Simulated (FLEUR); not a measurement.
# CrSe2: which magnetic order is lowest, part 3 of 3

Does CrSe2 prefer parallel or opposed moments?

FLEUR MaX-R8.1; PBE with U = 3.5 eV on Cr d; all-electron FLAPW, Dirac cores, scalar-relativistic bands.

So far, largest spin moment in the muffin-tin sphere (μB): step 2 (order 1, typed as ferro +) 3.04; step 3 (order 2, typed as antiferro q=(0,0,1/2) +-) 3.07; step 4 (start 3: antiferro q=(0,1/2,0) +-) 2.97.

**5. Run 4 (no spin polarisation)**

A spinless run shows what the cell costs with no moments; under a U that can hold a penalty on part-filled orbitals beside the lost exchange.

The k list default-1 (kpts.xml, not shown) is a Γ-centred 8×8×4 mesh.

inp.xml reads:

```
<?xml version="1.0" encoding="UTF-8" standalone="no"?>
<fleurInput fleurInputVersion="0.39">
   <comment>
      CrSe2
   </comment>
   <calculationSetup>
      <cutoffs Kmax="3.6" Gmax="10.8" GmaxXC="10.8" numbands="0"/>
      <scfLoop itmax="120" minDistance="0.0001" maxIterBroyd="15" imix="Anderson" alpha="0.05" precondParam="0.0" spinf="2.0" sdNocoIR="T"/>
      <coreElectrons ctail="T" frcor="F" kcrel="0" coretail_lmax="0"/>
      <xcFunctional name="pbe" relativisticCorrections="F"/>
      <magnetism jspins="1"/>
      <soc l_soc="F" theta="0.0" phi="0.0" spav="F"/>
      <expertModes spex="0" secvar="F"/>
      <geometryOptimization l_f="F" forcealpha="1.0" forcemix="BFGS" epsdisp="0.00001" epsforce="0.00001"/>
      <ldaU l_linMix="F" mixParam="0.05" spinf="1.0"/>
   </calculationSetup>
   <cell>
      <bzIntegration valenceElectrons="46.0" mode="hist" fermiSmearingEnergy="0.00183747">
         <kPointListSelection listName="default-1"/>
         <xi:include xmlns:xi="http://www.w3.org/2001/XInclude" href="kpts.xml"> </xi:include>
      </bzIntegration>
      <xi:include xmlns:xi="http://www.w3.org/2001/XInclude" href="sym.xml"> </xi:include>
      <bulkLattice scale="1.0">
         <bravaisMatrix>
            <row-1>    6.6670781183330181     0.0000000000188973     0.0000000000000000</row-1>
            <row-2>   -3.3335390591665091     5.7738590194852479     0.0000000000000000</row-2>
            <row-3>    0.0000000000000000     0.0000000000000000    10.9094396806507401</row-3>
         </bravaisMatrix>
      </bulkLattice>
   </cell>
   <atomSpecies>
      <species name="Chromium (Cr)" element="Cr" atomicNumber="24">
         <mtSphere radius="2.29" gridPoints="757" logIncrement="0.016"/>
         <atomicCutoffs lmax="8" lnonsphr="6"/>
         <electronConfig flipSpins="F">
            <coreConfig>(1s1/2) (2s1/2) (2p1/2) (2p3/2)</coreConfig>
            <valenceConfig>(3s1/2) (3p1/2) (3p3/2) (4s1/2) (3d3/2) (3d5/2)</valenceConfig>
            <stateOccupation state="(4s1/2)" spinUp="0.500000" spinDown="0.500000"/>
            <stateOccupation state="(3d3/2)" spinUp="1.000000" spinDown="1.000000"/>
            <stateOccupation state="(3d5/2)" spinUp="1.500000" spinDown="1.500000"/>
         </electronConfig>
         <energyParameters s="4" p="4" d="3" f="4"/>
         <ldaU l="2" U="3.5" J="0.0" l_amf="F"/>
         <lo type="SCLO" l="0" n="3" eDeriv="0"/>
         <lo type="SCLO" l="1" n="3" eDeriv="0"/>
      </species>
      <species name="Selenium (Se)" element="Se" atomicNumber="34">
         <mtSphere radius="2.29" gridPoints="757" logIncrement="0.016"/>
         <atomicCutoffs lmax="8" lnonsphr="6"/>
         <electronConfig flipSpins="F">
            <coreConfig>(1s1/2) (2s1/2) (2p1/2) (2p3/2) (3s1/2) (3p1/2) (3p3/2)</coreConfig>
            <valenceConfig>(4s1/2) (3d3/2) (3d5/2) (4p1/2) (4p3/2)</valenceConfig>
            <stateOccupation state="(4p1/2)" spinUp="0.666667" spinDown="0.666667"/>
            <stateOccupation state="(4p3/2)" spinUp="1.333333" spinDown="1.333333"/>
         </electronConfig>
         <energyParameters s="4" p="4" d="3" f="4"/>
      </species>
   </atomSpecies>
   <atomGroups>
      <atomGroup species="Chromium (Cr)">
         <relPos label="                   1">.0000000000 .0000000000 .0000000000</relPos>
         <force calculate="T" relaxXYZ="TTT"/>
      </atomGroup>
      <atomGroup species="Selenium (Se)">
         <relPos label="                   2">-1.000/3.000 1.000/3.000 -.2471489900</relPos>
         <relPos label="                   3">1.000/3.000 -1.000/3.000 .2471489900</relPos>
         <force calculate="T" relaxXYZ="TTT"/>
      </atomGroup>
   </atomGroups>
   <output dos="F" band="F" slice="F">
      <bandDOS minEnergy="-.5*Htr" maxEnergy="0.5*Htr" sigma="0.015" storeEVData="T"/>
      <plotting iplot="0" polar="F">
         <plot TwoD="T" vec1="  1.0  0.0  0.0" vec2="  0.0  1.0  0.0" vec3="  0.0  0.0  1.0" zero="  0.0  0.0  0.0" file="plot"/>
      </plotting>
      <moessbauerParams electricFieldGradient="F" isomerShift="F" coreHyperfine="F" valenceHyperfine="F"/>
   </output>
</fleurInput>
```

crystal.txt reads:

```
CrSe2
&input film=F cartesian=F /
3.52806580358  0.00000000001  0.00000000000
-1.76403290179  3.05539461212  0.00000000000
0.00000000000  0.00000000000  5.77302686280
1.8897261246
1.0 1.0 1.0

3
24 0.00000000000  0.00000000000  0.00000000000
34 0.66666666667  0.33333333333  0.75285101000
34 0.33333333333  0.66666666667  0.24714899000

&kpt div1=8 div2=8 div3=4 gamma=T /
```

Command:

```bash
> OMP_NUM_THREADS=1 inpgen -f crystal.txt > inpgen.log  # inp.xml is then edited as shown
> OMP_NUM_THREADS=1 mpirun -n 4 fleur_MPI > fleur.log
```

What it wrote:

```text
[banner, memory and clock lines left out]
Welcome to FLEUR        (www.flapw.de)
      MaX-Release 8.1          (www.max-centre.eu)

 ========== k-point set info ==========
 Selected k-point list: default-1
 k-point list type: mesh
 0 x 0 x 0
 Number of k points: 36

 [... set-up left out ...]
 no density matrix found ... skipping LDA+U
 Reset of history
 Iteration:     1   Distance:      23.89296437 me/bohr^3
 Iteration:     2   Distance:      20.62085574 me/bohr^3
 Iteration:     3   Distance:      14.04524666 me/bohr^3
 Iteration:     4   Distance:       9.92109528 me/bohr^3
[...]
<sumOfEigenvalues value="    -3425.1078808823">
               <coreElectrons value="-3382.5162680586"/>
               <valenceElectrons value="-42.5916128237"/>
            </sumOfEigenvalues>
         [... left out ...]
            <freeEnergy value="-5911.1889325226"/>
            <extrapolationTo0K value="-5911.1883656776"/>
         </totalEnergy>
         [... left out ...]
         <ldaUDensityMatrixConvergence>
            <distance spin="1" distance="0.000007"/>
         </ldaUDensityMatrixConvergence>
         <densityConvergence units="me/bohr^3">
            <chargeDensity spin="1" distance="0.0000464820"/>
         </densityConvergence>
      </iteration>
```

The job ended after 20 s (4 MPI ranks of Arm Neoverse V2, shared host; peak memory 0.23 GiB; 78 s of CPU time).

Numbers from this step:

```yaml
free_energy: -160851.6452 eV
program_s_band_gap_on_this_mesh_in_a_metal_only_a_level_spacing: 0.04484 eV
final_state: non-magnetic (no spin polarisation)
```

It lies 2543 meV a seeded atom over the first start.

**6. The states side by side**

Free energies are divided by the number of seeded atoms, so that cells of unlike size compare. Wavevectors q in the names are fractions of the primitive cell's reciprocal vectors.

Orders:

```
                   start                                  final state  typed order kept  energy over the lowest (meV a seeded atom)  largest sphere moment (μB)  net moment (μB a primitive cell)  mesh matched  CPU time (s)
                 ferro +  ferromagnetic, with opposed induced moments               yes                                           0                       3.037                             2.586           yes         85.27
antiferro q=(0,0,1/2) +-                            antiferromagnetic               yes                                       4.625                       3.068                                 0           yes         264.8
antiferro q=(0,1/2,0) +-                            antiferromagnetic               yes                                       90.99                       2.966                                 0           yes         824.5
    no spin polarisation                                 non-magnetic                 -                                        2543                           0                                 0           yes         77.91
```

**7. What came out**

| Item | Value |
| --- | --- |
| lowest state found | ferromagnetic (typed ferro +) |
| largest site spin moment | 3.04 μB |
| next finished state | antiferromagnetic, 4.63 meV a seeded atom higher |
| spinless run over the lowest (under a U no clean measure of the moments) | 2543 meV a seeded atom |

The lowest state found is ferromagnetic, reached from the start ferro +, with moments up to 3.04 μB. The next finished state costs 4.6 meV a seeded atom. Under a U a spinless run can be left with part-filled orbitals, which the U penalises, or fall into a low-spin state, so its energy is no clean measure of what the moments gain. Only 4 starts were tried; other patterns of signs, canted and longer-period orders were not.

[Logs and program files are shortened in this print: banners, set-up blocks, solver, clock and traceback lines can be left out without a mark of their own.]

[Logs are printed without paths, hosts, clocks, repeated set-up lines and the standing remarks that a program may print on its own settings, such as how far it seeks lower states.]

[Hosts, paths, dates, database ids (printed as entryN), source tags and the programs' standing remarks are cut or masked in the printed files.]

[Where a cell is said to come from a database of computed structures, the database is the Materials Project.]
